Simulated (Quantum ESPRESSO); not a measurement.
# Bands by layer and vacuum level of monolayer T-NbTe2, part 5 of 7

How far below the vacuum do the levels of monolayer T-NbTe2 lie, and where along the normal do they sit? The plain 1×1 cell leaves out the charge-density wave that the real sheet forms. Spin–orbit coupling is left out of the bands unless a step names it.

Quantum ESPRESSO 7.5; DFT, PBEsol, plane waves, ultrasoft GBRV pseudopotentials, scalar-relativistic (the session's first sound run).

So far, work function, upper face (eV): step 5 (planar potential and vacuum level) 4.70.

### Step 7. With LDA: self-consistent run

This step: DFT, LDA, plane waves, ultrasoft GBRV pseudopotentials, scalar-relativistic (Quantum ESPRESSO 7.5).

The run is repeated with LDA on the same cell, to see how much the levels hang on the functional.

The input, scf.in:

```
&control
  calculation = 'scf'
  prefix = 'pes'
  outdir = './tmp'
  pseudo_dir = './pp'
  tprnfor = .true.
/
&system
  ibrav = 0
  nat = 3
  ntyp = 2
  ecutwfc = 40.0
  ecutrho = 200.0
  occupations = 'smearing'
  nbnd = 21
  smearing = 'fd'
  degauss = 0.00367
/
&electrons
  conv_thr = 1.8e-08
  mixing_beta = 0.3
  electron_maxstep = 120
  mixing_mode = 'local-TF'
/
ATOMIC_SPECIES
Te 127.6000 te_lda_v1.uspp.F.UPF
Nb 92.9064 nb_lda_v1.uspp.F.UPF
CELL_PARAMETERS angstrom
 3.720463970 0.000000000 0.000000000
 -1.860231990 3.222014810 0.000000000
 0.000000000 0.000000000 18.636577900
ATOMIC_POSITIONS crystal
Te 0.333333330 0.666666670 0.596074020
Nb 0.000000000 0.000000000 0.500000000
Te 0.666666670 0.333333330 0.403925980
K_POINTS automatic
12 12 1 0 0 0
```

The run is started by

```bash
OMP_NUM_THREADS=1 mpirun -n 4 pw.x -nk 4 -in scf.in > scf.out
```

What it wrote:

```text
[banner, memory and clock lines left out]
Program PWSCF v.7.5 starts

          URL

     Message from routine setup:
     using ibrav=0 with symmetry is DISCOURAGED, use correct ibrav instead

     G-vector sticks info

     bravais-lattice index     =            0
     lattice parameter (alat)  =       7.0307  a.u.
     unit-cell volume          =    1507.6044 (a.u.)^3
     number of atoms/cell      =            3
     number of atomic types    =            2
     number of electrons       =        25.00
     number of Kohn-Sham states=           21
     kinetic-energy cutoff     =      40.0000  Ry
     charge density cutoff     =     200.0000  Ry
     scf convergence threshold =      1.8E-08
     mixing beta               =       0.3000
     number of iterations used =            8  local-TF  mixing
     Exchange-correlation= SLA  PZ   NOGX NOGC
                           (   1   1   0   0   0   0   0)

     celldm(1)=   7.030658  celldm(2)=   0.000000  celldm(3)=   0.000000
     celldm(4)=   0.000000  celldm(5)=   0.000000  celldm(6)=   0.000000

     crystal axes: (cart. coord. in units of alat)
               a(1) = (   1.000000   0.000000   0.000000 )
               a(2) = (  -0.500000   0.866025   0.000000 )
               a(3) = (   0.000000   0.000000   5.009208 )

     reciprocal axes: (cart. coord. in units 2 pi/alat)
               b(1) = (  1.000000  0.577351 -0.000000 )
               b(2) = (  0.000000  1.154701  0.000000 )
               b(3) = (  0.000000 -0.000000  0.199632 )

     PseudoPot. # 1 for Te read from file:
     ./pp/te_lda_v1.uspp.F.UPF
     Pseudo is Ultrasoft + core correction, Zval =  6.0
     Generated by new atomic code, or converted to UPF format
     Using radial grid of  891 points,  5 beta functions with:
                l(1) =   0
                l(2) =   0
                l(3) =   1
                l(4) =   1
                l(5) =   2
     Q(r) pseudized with  6 coefficients,  rinner =    1.800   1.800   1.800
                                                       1.800   1.800

     PseudoPot. # 2 for Nb read from file:
     ./pp/nb_lda_v1.uspp.F.UPF
     Pseudo is Ultrasoft + core correction, Zval = 13.0
     Generated by new atomic code, or converted to UPF format
     Using radial grid of  887 points,  6 beta functions with:
                l(1) =   0
                l(2) =   0
                l(3) =   1
                l(4) =   1
                l(5) =   2
                l(6) =   2
     Q(r) pseudized with  6 coefficients,  rinner =    1.000   1.000   1.000
                                                       1.000   1.000

     atomic species   valence    mass     pseudopotential
     Te                6.00   127.60000     Te( 1.00)
     Nb               13.00    92.90640     Nb( 1.00)

     12 Sym. Ops., with inversion, found

   Cartesian axes

     site n.     atom                  positions (alat units)
         1        Te     tau(   1) = (  -0.0000000   0.5773500   2.9858588  )
         2        Nb     tau(   2) = (   0.0000000   0.0000000   2.5046040  )
         3        Te     tau(   3) = (   0.5000000   0.2886750   2.0233493  )

     number of k points=    19  Fermi-Dirac smearing, width (Ry)=  0.0037
                       cart. coord. in units 2pi/alat
        k(    1) = (   0.0000000   0.0000000   0.0000000), wk =   0.0138889
        k(    2) = (   0.0000000   0.0962251   0.0000000), wk =   0.0833333
        k(    3) = (   0.0000000   0.1924502   0.0000000), wk =   0.0833333
        k(    4) = (   0.0000000   0.2886753   0.0000000), wk =   0.0833333
        k(    5) = (   0.0000000   0.3849004   0.0000000), wk =   0.0833333
        k(    6) = (   0.0000000   0.4811254   0.0000000), wk =   0.0833333
        k(    7) = (   0.0000000  -0.5773505   0.0000000), wk =   0.0416667
        k(    8) = (   0.0833333   0.1443376   0.0000000), wk =   0.0833333
        k(    9) = (   0.0833333   0.2405627   0.0000000), wk =   0.1666667
        k(   10) = (   0.0833333   0.3367878   0.0000000), wk =   0.1666667
        k(   11) = (   0.0833333   0.4330129   0.0000000), wk =   0.1666667
        k(   12) = (   0.0833333   0.5292380   0.0000000), wk =   0.1666667
        k(   13) = (   0.1666667   0.2886753   0.0000000), wk =   0.0833333
        k(   14) = (   0.1666667   0.3849004   0.0000000), wk =   0.1666667
        k(   15) = (   0.1666667   0.4811254   0.0000000), wk =   0.1666667
        k(   16) = (   0.1666667   0.5773505   0.0000000), wk =   0.0833333
        k(   17) = (   0.2500000   0.4330129   0.0000000), wk =   0.0833333
        k(   18) = (   0.2500000   0.5292380   0.0000000), wk =   0.1666667
        k(   19) = (   0.3333333   0.5773505   0.0000000), wk =   0.0277778

     Dense  grid:    72027 G-vectors     FFT dimensions: (  32,  32, 160)

     Smooth grid:    51531 G-vectors     FFT dimensions: (  30,  30, 144)

     Initial potential from superposition of free atoms

     starting charge      24.9975, renormalised to      25.0000

     negative rho (up, down):  2.146E-03 0.000E+00
     Starting wfcs are   21 randomized atomic wfcs

     per-process dynamical memory:    59.5 Mb

     Self-consistent Calculation

     iteration #  1     ecut=    40.00 Ry     beta= 0.30
     Davidson diagonalization with overlap
     ethr =  1.00E-02,  avg # of iterations =  7.6

     Threshold (ethr) on eigenvalues was too large:
     Diagonalizing with lowered threshold

     Davidson diagonalization with overlap
     ethr =  9.37E-04,  avg # of iterations =  1.3

     negative rho (up, down):  1.561E-03 0.000E+00

     total energy              =    -171.27326650 Ry
     estimated scf accuracy    <       0.24377948 Ry

     iteration #  2     ecut=    40.00 Ry     beta= 0.30
     Davidson diagonalization with overlap
     ethr =  9.75E-04,  avg # of iterations =  1.0

     negative rho (up, down):  6.804E-04 0.000E+00

     total energy              =    -171.23572332 Ry
     estimated scf accuracy    <       0.11094566 Ry

     iteration #  3     ecut=    40.00 Ry     beta= 0.30
     Davidson diagonalization with overlap
     ethr =  4.44E-04,  avg # of iterations =  2.2

     negative rho (up, down):  2.924E-04 0.000E+00

     total energy              =    -171.24704402 Ry
     estimated scf accuracy    <       0.02357267 Ry

     iteration #  4     ecut=    40.00 Ry     beta= 0.30
     Davidson diagonalization with overlap
     ethr =  9.43E-05,  avg # of iterations =  6.2

     negative rho (up, down):  1.233E-04 0.000E+00

     total energy              =    -171.24006591 Ry
     estimated scf accuracy    <       0.04386481 Ry

     iteration #  5     ecut=    40.00 Ry     beta= 0.30
     Davidson diagonalization with overlap
     ethr =  9.43E-05,  avg # of iterations =  2.0

     negative rho (up, down):  9.138E-05 0.000E+00

     total energy              =    -171.24665044 Ry
     estimated scf accuracy    <       0.00156386 Ry

     iteration #  6     ecut=    40.00 Ry     beta= 0.30
     Davidson diagonalization with overlap
     ethr =  6.26E-06,  avg # of iterations =  8.9

     negative rho (up, down):  1.046E-04 0.000E+00

     total energy              =    -171.24667364 Ry
     estimated scf accuracy    <       0.00099640 Ry

     iteration #  7     ecut=    40.00 Ry     beta= 0.30
     Davidson diagonalization with overlap
     ethr =  3.99E-06,  avg # of iterations =  1.2

     negative rho (up, down):  1.251E-03 0.000E+00

     total energy              =    -171.24667475 Ry
     estimated scf accuracy    <       0.00031698 Ry

     iteration #  8     ecut=    40.00 Ry     beta= 0.30
     Davidson diagonalization with overlap
     ethr =  1.27E-06,  avg # of iterations =  4.7

     negative rho (up, down):  1.291E-03 0.000E+00

     total energy              =    -171.24676019 Ry
     estimated scf accuracy    <       0.00022614 Ry

     iteration #  9     ecut=    40.00 Ry     beta= 0.30
     Davidson diagonalization with overlap
     ethr =  9.05E-07,  avg # of iterations =  1.6

     negative rho (up, down):  2.244E-03 0.000E+00

     total energy              =    -171.24666969 Ry
     estimated scf accuracy    <       0.00043561 Ry

     iteration # 10     ecut=    40.00 Ry     beta= 0.30
     Davidson diagonalization with overlap
     ethr =  9.05E-07,  avg # of iterations =  3.1

     negative rho (up, down):  2.232E-03 0.000E+00

     total energy              =    -171.24673698 Ry
     estimated scf accuracy    <       0.00000334 Ry

     iteration # 11     ecut=    40.00 Ry     beta= 0.30
     Davidson diagonalization with overlap
     ethr =  1.34E-08,  avg # of iterations =  3.7

     negative rho (up, down):  2.214E-03 0.000E+00

     total energy              =    -171.24673681 Ry
     estimated scf accuracy    <       0.00001504 Ry

     iteration # 12     ecut=    40.00 Ry     beta= 0.30
     Davidson diagonalization with overlap
     ethr =  1.34E-08,  avg # of iterations =  2.7

     negative rho (up, down):  2.249E-03 0.000E+00

     total energy              =    -171.24673859 Ry
     estimated scf accuracy    <       0.00000074 Ry

     iteration # 13     ecut=    40.00 Ry     beta= 0.30
     Davidson diagonalization with overlap
     ethr =  2.94E-09,  avg # of iterations =  1.9

     negative rho (up, down):  2.254E-03 0.000E+00

     total energy              =    -171.24673873 Ry
     estimated scf accuracy    <       0.00000019 Ry

     iteration # 14     ecut=    40.00 Ry     beta= 0.30
     Davidson diagonalization with overlap
     ethr =  7.57E-10,  avg # of iterations =  1.1

     negative rho (up, down):  2.259E-03 0.000E+00

     End of self-consistent calculation

          k = 0.0000 0.0000 0.0000 (  6365 PWs)   bands (ev):

   -55.1135 -31.2190 -31.2190 -31.1872 -12.2537 -11.3867  -4.6368  -2.0751
    -2.0751  -1.6930   0.1476   0.1733   0.1733   1.0705   1.0705   3.9263
     3.9263   4.0800   4.5188   4.9958   5.5317

          k = 0.0000 0.0962 0.0000 (  6397 PWs)   bands (ev):

   -55.1129 -31.2272 -31.2209 -31.1854 -12.1706 -11.3456  -4.5329  -2.5003
    -2.0416  -1.3599  -0.3456  -0.0948   0.1307   1.1022   1.2993   3.3876
     3.8150   4.2304   4.6420   5.1635   6.0350

          k = 0.0000 0.1925 0.0000 (  6420 PWs)   bands (ev):

   -55.1114 -31.2496 -31.2260 -31.1804 -11.9312 -11.2286  -4.2363  -3.0455
    -1.9796  -1.5570  -1.0363  -0.4860   0.0160   1.2057   1.5628   2.7284
     3.6476   4.5658   4.9815   5.5239   6.6040

          k = 0.0000 0.2887 0.0000 (  6442 PWs)   bands (ev):

   -55.1094 -31.2800 -31.2331 -31.1734 -11.5698 -11.0532  -3.8448  -3.4688
    -2.7610  -1.9945  -1.1647  -0.6912  -0.2682   1.3496   1.6158   2.7168
     3.6188   5.0343   5.4339   5.9421   6.2627

          k = 0.0000 0.3849 0.0000 (  6442 PWs)   bands (ev):

   -55.1073 -31.3102 -31.2401 -31.1665 -11.1663 -10.8397  -4.1359  -3.6992
    -3.1835  -2.1247  -1.5785  -0.6740  -0.5140   1.5579   1.5956   3.2163
     3.6843   5.1295   5.5144   5.7497   6.3278

          k = 0.0000 0.4811 0.0000 (  6430 PWs)   bands (ev):

   -55.1058 -31.3322 -31.2452 -31.1614 -10.8824 -10.5946  -4.8527  -3.9283
    -2.9483  -2.2602  -1.8174  -0.6428  -0.5902   1.5220   1.8792   3.6533
     3.7441   4.5959   4.9937   6.1675   6.5392

          k = 0.0000-0.5774 0.0000 (  6464 PWs)   bands (ev):

   -55.1052 -31.3403 -31.2471 -31.1596 -10.7972 -10.4620  -5.1514  -3.9695
    -2.9715  -2.3134  -1.7692  -0.6952  -0.5536   1.5184   2.0148   3.6064
     3.7652   4.5164   5.0754   5.7523   7.0892

          k = 0.0833 0.1443 0.0000 (  6403 PWs)   bands (ev):

   -55.1119 -31.2421 -31.2248 -31.1820 -12.0092 -11.2666  -4.3314  -2.8985
    -2.0220  -1.2010  -1.0245  -0.5244   0.1506   1.2352   1.3977   3.0241
     3.4877   4.4636   4.8763   5.4193   6.6069

          k = 0.0833 0.2406 0.0000 (  6419 PWs)   bands (ev):

[...]
3.2987   4.8568   5.3045   5.8150   7.0568

          k = 0.0833 0.3368 0.0000 (  6444 PWs)   bands (ev):

[...]
3.5160   5.3760   5.6944   6.2048   6.4317

          k = 0.0833 0.4330 0.0000 (  6435 PWs)   bands (ev):

[...]
3.8039   5.0343   5.6226   6.1614   6.7365

          k = 0.0833 0.5292 0.0000 (  6449 PWs)   bands (ev):

[...]
3.7387   4.8061   5.2773   6.4546   6.8492

          k = 0.1667 0.2887 0.0000 (  6443 PWs)   bands (ev):

[...]
3.4246   5.3081   5.7692   6.2571   6.9150

          k = 0.1667 0.3849 0.0000 (  6442 PWs)   bands (ev):

[...]
3.7995   5.6866   5.9873   6.3574   6.7306

          k = 0.1667 0.4811 0.0000 (  6459 PWs)   bands (ev):

[...]
3.9096   5.2437   5.8875   6.4880   7.1441

          k = 0.1667 0.5774 0.0000 (  6473 PWs)   bands (ev):

   -55.1047 -31.3299 -31.2663 -31.1580 -10.6625 -10.4413  -4.8432  -3.9269
    -2.8677  -2.6300  -2.2640  -1.8622   0.3869   1.5613   1.7786   2.7935
     3.7140   5.3633   5.4735   6.8713   7.3312

          k = 0.2500 0.4330 0.0000 (  6457 PWs)   bands (ev):

   -55.1052 -31.3171 -31.2706 -31.1596 -10.6739 -10.6326  -4.2774  -3.9019
    -2.8562  -2.6870  -2.6258  -1.8487   0.8485   1.0328   1.8462   2.3774
     3.9775   5.5837   5.9309   6.4816   7.0782

          k = 0.2500 0.5292 0.0000 (  6470 PWs)   bands (ev):

   -55.1045 -31.3181 -31.2831 -31.1571 -10.5512 -10.4624  -4.4547  -3.9197
    -3.2911  -2.7245  -2.4468  -2.1201   0.8307   1.3164   1.6591   2.6691
     3.7065   5.2965   6.0487   6.6619   7.6717

          k = 0.3333 0.5774 0.0000 (  6501 PWs)   bands (ev):

   -55.1042 -31.3031 -31.3031 -31.1562 -10.4539 -10.4539  -4.0624  -3.9298
    -3.9298  -2.6743  -2.3566  -2.3566   1.2258   1.2738   1.2738   3.1880
     3.1880   5.1222   6.7120   6.7120   7.1332

     the Fermi energy is     0.1281 ev

!    total energy              =    -171.24673873 Ry
     estimated scf accuracy    <       0.00000001 Ry
     smearing contrib. (-TS)   =      -0.00155064 Ry
     internal energy E=F+TS    =    -171.24518809 Ry

     The total energy is F=E-TS. E is the sum of the following terms:
     one-electron contribution =    -635.17713131 Ry
     hartree contribution      =     318.65094484 Ry
     xc contribution           =     -47.12546358 Ry
     ewald contribution        =     192.40646197 Ry

     convergence has been achieved in  14 iterations

     negative rho (up, down):  2.259E-03 0.000E+00

     Forces acting on atoms (cartesian axes, Ry/au):

     atom    1 type  1   force =     0.00000000    0.00000000   -0.00548651
     atom    2 type  2   force =     0.00000000    0.00000000    0.00000000
     atom    3 type  1   force =     0.00000000    0.00000000    0.00548651

     Total force =     0.007759     Total SCF correction =     0.000102

     XML data file, charge density, pseudopotentials, collected wavefunctions

                                        0.00s GPU  (     340 calls)
```

Wall time 15 s (4 MPI ranks of Intel Xeon 6975P-C (Granite Rapids), shared host).

This step gave:

* free energy: -2329.9306 eV
* Fermi energy: 0.1281 eV

### Step 8. With LDA: planar potential

pp.x writes the bare plus Hartree potential and average.x takes its planar mean, whose flat part in the vacuum is the vacuum level.

The input, pp.in:

```
&inputpp
  prefix = 'pes'
  outdir = './tmp'
  filplot = 'v.dat'
  plot_num = 11
/
```

The input, average.in:

```
1
v.dat
1.0
400
3
3.779
```

The run is started by

```bash
OMP_NUM_THREADS=1 pp.x -in pp.in > pp.out
OMP_NUM_THREADS=1 average.x < average.in > average.out
```

What it wrote:

```text
[banner, memory and clock lines left out]
Program POST-PROC v.7.5 starts

          URL

     ./tmp/pes.save/

     IMPORTANT: XC functional enforced from input :
     Exchange-correlation= PZ
                           (   1   1   0   0   0   0   0)
     Any further DFT definition will be discarded
     Please, verify this is what you really want

     G-vector sticks info

     negative rho (up, down):  2.259E-03 0.000E+00

     Calling punch_plot, plot_num =  11
     Writing data to file  v.dat
     Message from routine chdens:
     namelist plot not found or invalid, exiting
```

The job ended after 2.8 s (1 MPI rank).

This step gave:

- work function, upper face: 4.891 eV
- work function, lower face: 4.891 eV

From the Fermi level. Table of planar mean, electrostatic potential by z:

```csv
z (Å),"planar mean, electrostatic potential (eV)"
0,4.89
1,4.89
2,4.89
3,4.89
4,4.89
5,4.84
6,4.07
7,9.04
8,9.71
9,-14.8
10,-5.87
11,19.4
12,1.46
13,4.60
14,4.87
15,4.89
16,4.89
17,4.89
18,4.89
```

For the work function, upper face, step 5 gave 4.70 eV; this run, with LDA ultrasoft GBRV and potentials gbrv-LDA-1.5, gives 4.89 eV (+4 %).

[end of part 5 of 7]

[Logs are printed without paths, hosts, clocks, repeated set-up lines and the standing remarks that a program may print on its own settings, such as how far it seeks lower states.]

[Hosts, paths, dates, database ids (printed as entryN), source tags and the programs' standing remarks are cut or masked in the printed files.]

[Maps of the electrostatic potential energy from the unnamed code leave out the sawtooth potential of an applied field or a dipole correction, so their vacuum need not be flat; work functions include it.]
